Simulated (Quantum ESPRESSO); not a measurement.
# Magnetic state of Mn3ZnC from several starts

Aim: find out which collinear order of Mn3ZnC costs least.

Calculated with Quantum ESPRESSO 7.5; LDA; plane waves with GBRV 1.5 LDA potentials, no spin-orbit coupling.

Most raw output is cut from this account.

**1. Set-up**

Symmetry: Pm-3m, No. 221, cubic system. The conventional cell has a = 3.876 Å, b = 3.876 Å, c = 3.876 Å, α = 90.00°, β = 90.00°, γ = 90.00°. Nearest to Mn lie 2 C at 1.94 Å and 8 Mn at 2.74 Å and 4 Zn at 2.74 Å. Zn has 12 Mn at 2.74 Å nearest. C has 6 Mn at 1.94 Å nearest. Farther neighbours are not listed.

The cell comes from Materials Project 2023-11-01, a database of computed structures, and need not be the stable phase.

**2. Run 1 (ferro +++)**

The signs are those of the starting moments on the seeded atoms, the atoms that are given a moment.

Contents of pw.in:

```
&CONTROL
  calculation = 'scf'
  prefix = 'pwscf'
  outdir = './tmp'
  pseudo_dir = './pseudo'
  disk_io = 'nowf'
/
&SYSTEM
  ibrav = 0
  celldm(1) = 8
  nat = 5
  ntyp = 3
  ecutwfc = 40
  ecutrho = 280
  nbnd = 50
  occupations = 'smearing'
  smearing = 'fd'
  degauss = 0.00734986
  nspin = 2
  starting_magnetization(1) = 0.2333
  starting_magnetization(2) = 0
  starting_magnetization(3) = 0
/
&ELECTRONS
  conv_thr = 1d-08
  electron_maxstep = 150
  mixing_beta = 0.3
/
ATOMIC_SPECIES
Mn     54.9380 mn_lda_v1.5.uspp.F.UPF
Zn     65.3800 zn_lda_v1.uspp.F.UPF
C      12.0110 c_lda_v1.2.uspp.F.UPF
CELL_PARAMETERS alat
   0.9154629394817    0.0000000000000    0.0000000000000
   0.0000000000000    0.9154629394817    0.0000000000000
   0.0000000000000    0.0000000000000    0.9154629394817
ATOMIC_POSITIONS crystal
Mn      0.0000000000    0.5000000000    0.5000000000
Mn      0.5000000000    0.5000000000    0.0000000000
Mn      0.5000000000    0.0000000000    0.5000000000
Zn      0.0000000000    0.0000000000    0.0000000000
C       0.5000000000    0.5000000000    0.5000000000
K_POINTS automatic
8 8 8 0 0 0
```

The run is started by

```sh
$ OMP_NUM_THREADS=1 mpirun -n 4 pw.x -nk 4 -in pw.in > pw.out
```

The job ended after 23 s (4 MPI ranks of Intel Xeon 6975P-C (Granite Rapids), shared host; peak memory 0.48 GiB; 90 s of CPU time).

Spin moment in the atom's sphere by atom:

| atom | spin moment in the atom's sphere (μB) |
| --- | --- |
| Mn1 | 1.88 |
| Mn2 | 1.88 |
| Mn3 | 1.88 |
| Zn4 | -0.05 |
| C5 | -0.14 |

This step gave:

| Quantity | Value |
| --- | --- |
| smearing term TS | 0.1519 eV |
| magnetization | 6.325 μB |
| absolute magnetization | 6.869 μB |
| final state | ferromagnetic |

**3. Start 2: ferri ++−**

pw.in: that of step 2 with these lines changed.

```diff
@@ -11,6 +11,6 @@
   nat = 5
-  ntyp = 3
+  ntyp = 4
   ecutwfc = 40
   ecutrho = 280
-  nbnd = 50
+  nbnd = 47
   occupations = 'smearing'
@@ -20,4 +20,5 @@
   starting_magnetization(1) = 0.2333
-  starting_magnetization(2) = 0
+  starting_magnetization(2) = -0.2333
   starting_magnetization(3) = 0
+  starting_magnetization(4) = 0
 /
@@ -29,3 +30,4 @@
 ATOMIC_SPECIES
-Mn     54.9380 mn_lda_v1.5.uspp.F.UPF
+Mn1    54.9380 mn_lda_v1.5.uspp.F.UPF
+Mn2    54.9380 mn_lda_v1.5.uspp.F.UPF
 Zn     65.3800 zn_lda_v1.uspp.F.UPF
@@ -37,5 +39,5 @@
 ATOMIC_POSITIONS crystal
-Mn      0.0000000000    0.5000000000    0.5000000000
-Mn      0.5000000000    0.5000000000    0.0000000000
-Mn      0.5000000000    0.0000000000    0.5000000000
+Mn1     0.0000000000    0.5000000000    0.5000000000
+Mn1     0.5000000000    0.5000000000    0.0000000000
+Mn2     0.5000000000    0.0000000000    0.5000000000
 Zn      0.0000000000    0.0000000000    0.0000000000
```

Elapsed: 51 s, on 4 MPI ranks; peak memory 0.58 GiB.

Spin moment in the atom's sphere by atom:

| atom | spin moment in the atom's sphere (μB) |
| --- | --- |
| Mn1 | 1.36 |
| Mn2 | 1.36 |
| Mn3 | -1.85 |
| Zn4 | -0.01 |
| C5 | -0.02 |

Read from the output:

* smearing term TS: 0.1936 eV
* magnetization: 0.961 μB
* absolute magnetization: 5.571 μB
* final state: ferrimagnetic

**4. Start 3: no spin polarisation**

Contents of pw.in:

```
&CONTROL
  calculation = 'scf'
  prefix = 'pwscf'
  outdir = './tmp'
  pseudo_dir = './pseudo'
  disk_io = 'nowf'
/
&SYSTEM
  ibrav = 0
  celldm(1) = 8
  nat = 5
  ntyp = 3
  ecutwfc = 40
  ecutrho = 280
  nbnd = 45
  occupations = 'smearing'
  smearing = 'fd'
  degauss = 0.00734986
/
&ELECTRONS
  conv_thr = 1d-08
  electron_maxstep = 150
  mixing_beta = 0.3
/
ATOMIC_SPECIES
Mn     54.9380 mn_lda_v1.5.uspp.F.UPF
Zn     65.3800 zn_lda_v1.uspp.F.UPF
C      12.0110 c_lda_v1.2.uspp.F.UPF
CELL_PARAMETERS alat
   0.9154629394817    0.0000000000000    0.0000000000000
   0.0000000000000    0.9154629394817    0.0000000000000
   0.0000000000000    0.0000000000000    0.9154629394817
ATOMIC_POSITIONS crystal
Mn      0.0000000000    0.5000000000    0.5000000000
Mn      0.5000000000    0.5000000000    0.0000000000
Mn      0.5000000000    0.0000000000    0.5000000000
Zn      0.0000000000    0.0000000000    0.0000000000
C       0.5000000000    0.5000000000    0.5000000000
K_POINTS automatic
8 8 8 0 0 0
```

Run time: 10 s. Hardware: 4 MPI ranks; peak memory 0.41 GiB; 39 s of CPU time.

Read from the output:

* smearing term TS: 0.3062 eV
* final state: non-magnetic (no spin polarisation)

**5. Ranking**

An order is kept where moments of 0.15 μB or more survive with the typed signs; meshes match where a doubled cell samples the same k points as the first cell.

Ferrimagnetic means that a moment over 0.15 μB on a transition or rare-earth metal, induced ones included, opposes the net moment. Orders:

| start | final state | typed order kept | energy over the lowest (meV a seeded atom) | largest site moment (μB) | net moment (μB a cell of the first run) | mesh matched | CPU time (s) |
| --- | --- | --- | --- | --- | --- | --- | --- |
| ferro +++ | ferromagnetic | yes | 0 | 1.878 | 6.325 | yes | 89.95 |
| ferri ++- | ferrimagnetic | yes | 57.48 | 1.85 | 0.9606 | yes | 201.9 |
| no spin polarisation | non-magnetic | - | 168.1 | 0 | 0 | yes | 38.75 |

**6. What came out**

| Quantity | Value |
| --- | --- |
| lowest state found | ferromagnetic (from ferro +++) |
| largest site moment | 1.88 μB |
| next state with moments | ferrimagnetic, 57.5 meV a seeded atom higher |
| state without moments | 168 meV a seeded atom higher |

Only these 3 starts were compared; other wavevectors, canted and longer-period orders were not. Energies are free energies at an electronic temperature of 1160 K, which lowers moments and differences where the moments are itinerant.

[Logs and program files are shortened in this print: banners, set-up blocks, solver, clock and traceback lines can be left out without a mark of their own.]

[Logs are printed without paths, hosts, clocks, repeated set-up lines and the standing remarks that a program may print on its own settings, such as how far it seeks lower states.]

[Hosts, paths, dates, database ids (printed as entryN), source tags and the programs' standing remarks are cut or masked in the printed files.]

[Where a cell is said to come from a database of computed structures, the database is the Materials Project.]
